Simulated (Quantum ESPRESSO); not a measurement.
# PbS (Galena): phonons by level of theory, part 3 of 4

Wanted: the same phonon run on PbS (Galena) at several levels.

Quantum ESPRESSO 7.5; DFT LDA, scalar-relativistic, plane waves, PseudoDojo norm-conserving pseudopotentials.

So far. Step 6 (Modes with the sum rule): The rule moves no optical mode by more than 0.1 cm⁻¹. Step 10 (Linear response at Γ, PBE, PseudoDojo NC): The acoustic modes at Γ come out as far as 1.3 cm⁻¹ from zero, where they should vanish, a small numerical error; the Born charges miss their sum rule by 0.0057 e, which is good.

The database entry behind the starting cell differs from later determinations by our own check (about 0.1 % short), so it need not match the best structure at ambient conditions.

## (11) Zone-centre analysis, PBE, PseudoDojo NC

Level of this step: DFT PBE, scalar-relativistic, plane waves, PseudoDojo norm-conserving pseudopotentials (Quantum ESPRESSO).

The input, dynmat.in:

```
&INPUT
  fildyn = 'g.dyn'
  asr    = 'simple'
  fileig = 'dynmat.eig'
  lperm  = .true.
/
```

Command:

```console
$ dynmat.x -in dynmat.in > dynmat.out
```

What it wrote:

```text
[banners, grids, parts of the stress and lines that vanish by symmetry left out]
[banner, memory and clock lines left out]
Program DYNMAT v.7.5

     Reading Dynamical Matrix from file g.dyn
     ...Force constants read
     ...epsilon and Z* read
     A direction for q was not specified:TO-LO splitting will be absent

     Polarizability (A^3 units)
     multiply by 0.163198 for Clausius-Mossotti correction
        66.418270    0.000000    0.000000
         0.000000   66.418270    0.000000
[...]
IR activities are in (D/A)^2/amu units

# mode   [cm-1]    [THz]      IR
    1     -0.00   -0.0000    0.0000
    2      0.00    0.0000    0.0000
    3      0.00    0.0000    0.0000
    4     47.85    1.4346   15.3142
    5     47.85    1.4346   15.3142
    6     47.85    1.4346   15.3142

Electronic dielectric permittivity tensor (relative, adimensional)
[...]
... with zone-center polar mode contributions
[...]
0.000000  279.262814    0.000000
         0.000000    0.000000  279.262814
```

Run time: 0.67 s. Hardware: 1 thread of Intel Xeon at 2.70GHz, shared host.

This step gave:

| Quantity | Value |
| --- | --- |
| highest optical zone-centre mode (no LO-TO term) | 47.85 cm⁻¹ |
| lowest optical zone-centre mode | 47.85 cm⁻¹ |
| mean static dielectric constant | 279.3 |

Unit eigenvectors of the mass-weighted matrix after the sum rule; no LO-TO term. Modes at Γ, with each element's share of the kinetic energy:

| mode | frequency (cm⁻¹) | symmetry | Pb % | S % |
| --- | --- | --- | --- | --- |
| 1 | 0.0 | acoustic | 87 | 13 |
| 2 | 0.0 | acoustic | 87 | 13 |
| 3 | 0.0 | acoustic | 87 | 13 |
| 4 | 47.8 | T1u | 13 | 87 |
| 5 | 47.8 | T1u | 13 | 87 |
| 6 | 47.8 | T1u | 13 | 87 |

With PBE and PseudoDojo NC the highest optical mode lies at 48 cm⁻¹, -16.6 % from the first level, in a cell 8.6 % larger.

## (12) Check by a frozen phonon, PBE, PseudoDojo NC

The atoms are moved along one mode, by 0.015 Å at most in any Cartesian component, and the restoring forces give its frequency without the response code: a check of the response kernel of this functional.

The input, frozen.in:

```
&CONTROL
  calculation = 'scf'
  prefix      = 'x'
  outdir      = './tmp'
  pseudo_dir  = './pseudo'
  tprnfor     = .true.
/
&SYSTEM
  ibrav       = 0
  nat         = 2
  ntyp        = 2
  ecutwfc     = 62.0
  occupations = 'fixed'
  nbnd        = 12
/
&ELECTRONS
  conv_thr         = 1.0d-11
  mixing_beta      = 0.7
  electron_maxstep = 100
/
ATOMIC_SPECIES
 Pb    207.2000  Pb.upf
 S      32.0600  S.upf
CELL_PARAMETERS angstrom
     0.000000000    3.004782118    3.004782118
     3.004782118    0.000000000    3.004782118
     3.004782118    3.004782118    0.000000000
ATOMIC_POSITIONS crystal
 Pb     0.000386253  -0.000386253  -0.000386253
 S      0.497503979   0.502496021   0.502496021
K_POINTS automatic
 10 10 10 0 0 0
```

Command:

```console
$ OMP_NUM_THREADS=1 mpirun -n 4 pw.x -nk 4 -in frozen.in > frozen.out
```

What it wrote:

```text
[banner, memory and clock lines left out]
Program PWSCF v.7.5

     Message from routine setup:
     using ibrav=0 with symmetry is DISCOURAGED, use correct ibrav instead

     G-vector sticks info

     bravais-lattice index     =            0
     lattice parameter (alat)  =       8.0302  a.u.
     unit-cell volume          =     366.1555 (a.u.)^3
     number of atoms/cell      =            2
     number of atomic types    =            2
     number of electrons       =        20.00
     number of Kohn-Sham states=           12
     kinetic-energy cutoff     =      62.0000  Ry
     charge density cutoff     =     248.0000  Ry
     scf convergence threshold =      1.0E-11
     mixing beta               =       0.7000
     number of iterations used =            8  plain     mixing
     Exchange-correlation= PBE
                           (   1   4   3   4   0   0   0)

     celldm(1)=   8.030209  celldm(2)=   0.000000  celldm(3)=   0.000000
     celldm(4)=   0.000000  celldm(5)=   0.000000  celldm(6)=   0.000000

     crystal axes: (cart. coord. in units of alat)
               a(1) = (   0.000000   0.707107   0.707107 )
               a(2) = (   0.707107   0.000000   0.707107 )
               a(3) = (   0.707107   0.707107   0.000000 )

     reciprocal axes: (cart. coord. in units 2 pi/alat)
               b(1) = ( -0.707107  0.707107  0.707107 )
               b(2) = (  0.707107 -0.707107  0.707107 )
               b(3) = (  0.707107  0.707107 -0.707107 )

     PseudoPot. # 1 for Pb read from file:
     ./pseudo/Pb.upf
     Pseudo is Norm-conserving + core correction, Zval = 14.0
     Using radial grid of 1678 points,  6 beta functions with:
                l(1) =   0
                l(2) =   0
                l(3) =   1
                l(4) =   1
                l(5) =   2
                l(6) =   2

     PseudoPot. # 2 for S  read from file:
     ./pseudo/S.upf
     Pseudo is Norm-conserving + core correction, Zval =  6.0
     Using radial grid of 1148 points,  6 beta functions with:
                l(1) =   0
                l(2) =   0
                l(3) =   1
                l(4) =   1
                l(5) =   2
                l(6) =   2

     atomic species   valence    mass     pseudopotential
     Pb               14.00   207.20000     Pb( 1.00)
     S                 6.00    32.06000     S ( 1.00)

      8 Sym. Ops. (no inversion) found

   Cartesian axes

     site n.     atom                  positions (alat units)
         1        Pb     tau(   1) = (  -0.0005462  -0.0000000   0.0000000  )
         2        S      tau(   2) = (   0.7106367   0.7071068   0.7071068  )

     number of k points=   102

     Number of k-points >= 100: set verbosity='high' to print them.

     Dense  grid:    24045 G-vectors     FFT dimensions: (  45,  45,  45)

     Initial potential from superposition of free atoms

     starting charge      19.9978, renormalised to      20.0000
     Starting wfcs are   13 randomized atomic wfcs

     per-process dynamical memory:    35.9 Mb

     Self-consistent Calculation

     iteration #  1     ecut=    62.00 Ry     beta= 0.70
     Davidson diagonalization with overlap
     ethr =  1.00E-02,  avg # of iterations =  2.1

     Threshold (ethr) on eigenvalues was too large:
     Diagonalizing with lowered threshold

     Davidson diagonalization with overlap
     ethr =  7.31E-04,  avg # of iterations =  2.0

     total energy              =    -162.79075294 Ry
     estimated scf accuracy    <       0.14044795 Ry

     iteration #  2     ecut=    62.00 Ry     beta= 0.70
     Davidson diagonalization with overlap
     ethr =  7.02E-04,  avg # of iterations =  2.9

     total energy              =    -162.82825834 Ry
     estimated scf accuracy    <       0.12258727 Ry

     iteration #  3     ecut=    62.00 Ry     beta= 0.70
     Davidson diagonalization with overlap
     ethr =  6.13E-04,  avg # of iterations =  2.1

     total energy              =    -162.85212952 Ry
     estimated scf accuracy    <       0.00053123 Ry

     iteration #  4     ecut=    62.00 Ry     beta= 0.70
     Davidson diagonalization with overlap
     ethr =  2.66E-06,  avg # of iterations =  7.4

     total energy              =    -162.85253474 Ry
     estimated scf accuracy    <       0.00047729 Ry

     iteration #  5     ecut=    62.00 Ry     beta= 0.70
     Davidson diagonalization with overlap
     ethr =  2.39E-06,  avg # of iterations =  2.0

     total energy              =    -162.85258278 Ry
     estimated scf accuracy    <       0.00002477 Ry

     iteration #  6     ecut=    62.00 Ry     beta= 0.70
     Davidson diagonalization with overlap
     ethr =  1.24E-07,  avg # of iterations =  3.3

     total energy              =    -162.85258878 Ry
     estimated scf accuracy    <       0.00000037 Ry

     iteration #  7     ecut=    62.00 Ry     beta= 0.70
     Davidson diagonalization with overlap
     ethr =  1.87E-09,  avg # of iterations =  3.7

     total energy              =    -162.85258887 Ry
     estimated scf accuracy    <       0.00000013 Ry

     iteration #  8     ecut=    62.00 Ry     beta= 0.70
     Davidson diagonalization with overlap
     ethr =  6.33E-10,  avg # of iterations =  2.6

     total energy              =    -162.85258892 Ry
     estimated scf accuracy    <       0.00000002 Ry

     iteration #  9     ecut=    62.00 Ry     beta= 0.70
     Davidson diagonalization with overlap
     ethr =  7.58E-11,  avg # of iterations =  1.3

     total energy              =    -162.85258891 Ry
     estimated scf accuracy    <          6.1E-09 Ry

     iteration # 10     ecut=    62.00 Ry     beta= 0.70
     Davidson diagonalization with overlap
     ethr =  3.04E-11,  avg # of iterations =  2.0

     total energy              =    -162.85258891 Ry
     estimated scf accuracy    <          1.3E-11 Ry

     iteration # 11     ecut=    62.00 Ry     beta= 0.70
     Davidson diagonalization with overlap
     ethr =  1.00E-13,  avg # of iterations =  5.0

     End of self-consistent calculation

     Number of k-points >= 100: set verbosity='high' to print the bands.

     highest occupied, lowest unoccupied level (ev):     8.0502    8.5568

!    total energy              =    -162.85258891 Ry
     estimated scf accuracy    <          1.2E-12 Ry

     The total energy is the sum of the following terms:
     one-electron contribution =     -38.02194074 Ry
     hartree contribution      =      31.19307500 Ry
     xc contribution           =     -46.23998182 Ry
     ewald contribution        =    -109.78374135 Ry

     convergence has been achieved in  11 iterations

     Forces acting on atoms (cartesian axes, Ry/au):

     atom    1 type  1   force =     0.00015990    0.00000000   -0.00000000
     atom    2 type  2   force =    -0.00015990   -0.00000000    0.00000000

     Total force =     0.000226     Total SCF correction =     0.000004

     XML data file, charge density, pseudopotentials, collected wavefunctions
```

Elapsed: 23 s, on 4 MPI ranks.

Numbers from this step:

* gap on the k-mesh: 0.5066 eV
* frequency from the forces: 48.2 cm⁻¹
* frequency from linear response: 47.8 cm⁻¹

The forces give 48.2 cm⁻¹ against 47.8 cm⁻¹ from linear response after the sum rule.

## (13) The LO-TO splitting (0 0 1)

A longitudinal polar mode sets up a macroscopic field that stiffens it; the term hangs on the direction from which q goes to zero.

The input, dynmat.in:

```
&INPUT
  fildyn = 'g.dyn'
  asr    = 'simple'
  fileig = 'dynmat.eig'
  q(1)   = 0.0
  q(2)   = 0.0
  q(3)   = 1.0
/
```

Command:

```console
$ dynmat.x -in dynmat.in > dynmat.out
```

What it wrote:

```text
[banner, memory and clock lines left out]
Program DYNMAT v.7.5

     Reading Dynamical Matrix from file g.dyn
     ...Force constants read
     ...epsilon and Z* read

     Polarizability (A^3 units)
     multiply by 0.163198 for Clausius-Mossotti correction
        66.418270    0.000000    0.000000
         0.000000   66.418270    0.000000
         0.000000    0.000000   66.418270

     IR activities are in (D/A)^2/amu units

# mode   [cm-1]    [THz]      IR
    1     -0.00   -0.0000    0.0000
    2     -0.00   -0.0000    0.0000
    3      0.00    0.0000    0.0000
    4     47.85    1.4346   15.3142
    5     47.85    1.4346   15.3142
    6    197.57    5.9231   15.3142
```

It took 0.7 s on 1 thread.

Numbers from this step:

- highest mode moved by the LO-TO term: 197.6 cm⁻¹

Zone-centre frequencies as printed; negative means imaginary. Modes:

| mode | frequency (cm⁻¹) |
| --- | --- |
| 1 | 0 |
| 2 | 0 |
| 3 | 0 |
| 4 | 47.85 |
| 5 | 47.85 |
| 6 | 197.6 |

The field moves one mode, from 48 to 198 cm⁻¹; the others stay.

## (14) Relaxation, PBEsol, PseudoDojo NC

The potential files change with the level, under the same file names as before.

This step: DFT PBEsol, scalar-relativistic, plane waves, PseudoDojo norm-conserving pseudopotentials (Quantum ESPRESSO 7.5).

The input, relax.in:

```
&CONTROL
  calculation   = 'vc-relax'
  prefix        = 'x'
  outdir        = './tmp'
  pseudo_dir    = './pseudo'
  tprnfor       = .true.
  tstress       = .true.
  forc_conv_thr = 2.0d-05
  etot_conv_thr = 1.0d-07
  nstep         = 40
/
&SYSTEM
  ibrav       = 0
  nat         = 2
  ntyp        = 2
  ecutwfc     = 74
  occupations = 'smearing'
  smearing    = 'gaussian'
  degauss     = 0.002
/
&ELECTRONS
  conv_thr         = 1.0d-11
  mixing_beta      = 0.7
  electron_maxstep = 100
/
&IONS
/
&CELL
  press_conv_thr = 0.2
/
ATOMIC_SPECIES
 Pb    207.2000  Pb.upf
 S      32.0600  S.upf
CELL_PARAMETERS angstrom
     0.000000000    2.923189136    2.923189136
     2.923189136    0.000000000    2.923189136
     2.923189136    2.923189136    0.000000000
ATOMIC_POSITIONS crystal
 Pb     0.000000000   0.000000000   0.000000000
 S      0.500000000   0.500000000   0.500000000
K_POINTS automatic
 10 10 10 0 0 0
```

Command:

```console
$ OMP_NUM_THREADS=1 mpirun -n 4 pw.x -nk 4 -in relax.in > relax.out
```

What it wrote:

```text
[banners, grids, parts of the stress and lines that vanish by symmetry left out]
[banner, memory and clock lines left out]
Program PWSCF v.7.5

[...]
kinetic-energy cutoff     =      74.0000  Ry
     charge density cutoff     =     296.0000  Ry
     scf convergence threshold =      1.0E-11
[...]
energy convergence thresh.=      1.0E-07
     force convergence thresh. =      2.0E-05
     press convergence thresh. =      2.0E-01
     Exchange-correlation= PBESOL
                           (   1   4  10   8   0   0   0)
[...]
48 Sym. Ops., with inversion, found
[...]
number of k points=    47  Gaussian smearing, width (Ry)=  0.0020
[...]
End of self-consistent calculation
[...]
the Fermi energy is     9.3814 ev
!    total energy              =    -162.65140913 Ry
[...]
scf convergence threshold =      1.0E-13
[...]
press convergence thresh. =      2.0E-01
     Exchange-correlation= PBESOL
                           (   1   4  10   8   0   0   0)
[...]
48 Sym. Ops., with inversion, found
[...]
number of k points=    47  Gaussian smearing, width (Ry)=  0.0020
[...]
c_bands:  1 eigenvalues not converged
     c_bands:  1 eigenvalues not converged
[...]
End of self-consistent calculation
[...]
the Fermi energy is     8.9114 ev
!    total energy              =    -162.65205146 Ry
[...]
convergence has been achieved in  11 iterations
[...]
atom    1 type  1   force =     0.00000000    0.00000000    0.00000000
     atom    2 type  2   force =     0.00000000    0.00000000    0.00000000
     Total force =     0.000000     Total SCF correction =     0.000000
[...]
total   stress  (Ry/bohr**3)                   (kbar)     P=       -0.01
[...]
XML data file, charge density, pseudopotentials, collected wavefunctions
```

Run time: 70 s. Hardware: 4 MPI ranks.

The steps of the relaxation:

| step | energy less that of the first step (eV) | largest force (eV/Å) | pressure (GPa) | volume (Å³) |
| --- | --- | --- | --- | --- |
| 1 | 0.0000 | 0.0000 | 1.90 | 49.96 |
| 2 | -0.0048 | 0.0000 | 1.26 | 50.44 |
| 3 | -0.0079 | 0.0000 | 0.58 | 50.98 |
| 4 | -0.0087 | 0.0000 | 0.02 | 51.45 |
| 5 | -0.0087 | 0.0000 | 0.00 | 51.46 |
| 6 | -0.0087 | 0.0000 | 0.00 | 51.46 |

| conventional cell, symmetrised | before | after | change |
| --- | --- | --- | --- |
| a (Å) | 5.846 | 5.905 | +1.0 % |
| b (Å) | 5.846 | 5.905 | +1.0 % |
| c (Å) | 5.846 | 5.905 | +1.0 % |
| volume (Å³/atom) | 24.98 | 25.73 | +3.0 % |

Final coordinates:

```cif
data_structure
_symmetry_space_group_name_H-M 'P 1'
_symmetry_Int_Tables_number 1
_cell_length_a 4.1751
_cell_length_b 4.1751
_cell_length_c 4.1751
_cell_angle_alpha 60.000
_cell_angle_beta 60.000
_cell_angle_gamma 60.000
_cell_volume 51.46
loop_
_atom_site_label
_atom_site_type_symbol
_atom_site_fract_x
_atom_site_fract_y
_atom_site_fract_z
_atom_site_occupancy
Pb1 Pb 0.00000 0.00000 0.00000 1
S2 S 0.50000 0.50000 0.50000 1
```

Numbers from this step:

```
volume per atom   : 25.73 Å³
pressure          : -0.001 GPa
gap on the k-mesh : 0.2088 eV
```

The volume changes by +3.0 % from the cell with which this run began.

## (15) Self-consistent run for the response, PBEsol, PseudoDojo NC

The input, scf.in:

```
&CONTROL
  calculation = 'scf'
  prefix      = 'x'
  outdir      = './tmp'
  pseudo_dir  = './pseudo'
  tprnfor     = .true.
  tstress     = .true.
/
&SYSTEM
  ibrav       = 0
  nat         = 2
  ntyp        = 2
  ecutwfc     = 62.0
  occupations = 'smearing'
  smearing    = 'gaussian'
  degauss     = 0.002
/
&ELECTRONS
  conv_thr         = 1.0d-12
  mixing_beta      = 0.7
  electron_maxstep = 100
/
ATOMIC_SPECIES
 Pb    207.2000  Pb.upf
 S      32.0600  S.upf
CELL_PARAMETERS angstrom
     0.000000000    2.952254072    2.952254072
     2.952254072    0.000000000    2.952254072
     2.952254072    2.952254072    0.000000000
ATOMIC_POSITIONS crystal
 Pb     0.000000000   0.000000000   0.000000000
 S      0.500000000   0.500000000   0.500000000
K_POINTS automatic
 10 10 10 0 0 0
```

Command:

```console
$ OMP_NUM_THREADS=1 mpirun -n 4 pw.x -nk 4 -in scf.in > scf.out
```

What it wrote:

```text
[banners, grids, parts of the stress and lines that vanish by symmetry left out]
[banner, memory and clock lines left out]
Program PWSCF v.7.5

[...]
kinetic-energy cutoff     =      62.0000  Ry
     charge density cutoff     =     248.0000  Ry
     scf convergence threshold =      1.0E-12
[...]
Exchange-correlation= PBESOL
                           (   1   4  10   8   0   0   0)
[...]
48 Sym. Ops., with inversion, found
[...]
number of k points=    47  Gaussian smearing, width (Ry)=  0.0020
[...]
End of self-consistent calculation
[...]
the Fermi energy is     8.9114 ev
!    total energy              =    -162.65203573 Ry
[...]
convergence has been achieved in  12 iterations
[...]
atom    1 type  1   force =     0.00000000    0.00000000    0.00000000
     atom    2 type  2   force =     0.00000000    0.00000000    0.00000000
     Total force =     0.000000     Total SCF correction =     0.000000
[...]
total   stress  (Ry/bohr**3)                   (kbar)     P=       -0.05
[...]
XML data file, charge density, pseudopotentials, collected wavefunctions
```

Elapsed: 13 s, on 4 MPI ranks.

Read from the output:

```yaml
pressure: -0.005 GPa
```

[end of part 3 of 4]

[Host names and launcher messages were left out of these logs when they were recorded.]

[Logs are printed without paths, hosts, clocks, repeated set-up lines and the standing remarks that a program may print on its own settings, such as how far it seeks lower states.]

[Hosts, paths, dates, database ids (printed as entryN), source tags and the programs' standing remarks are cut or masked in the printed files.]
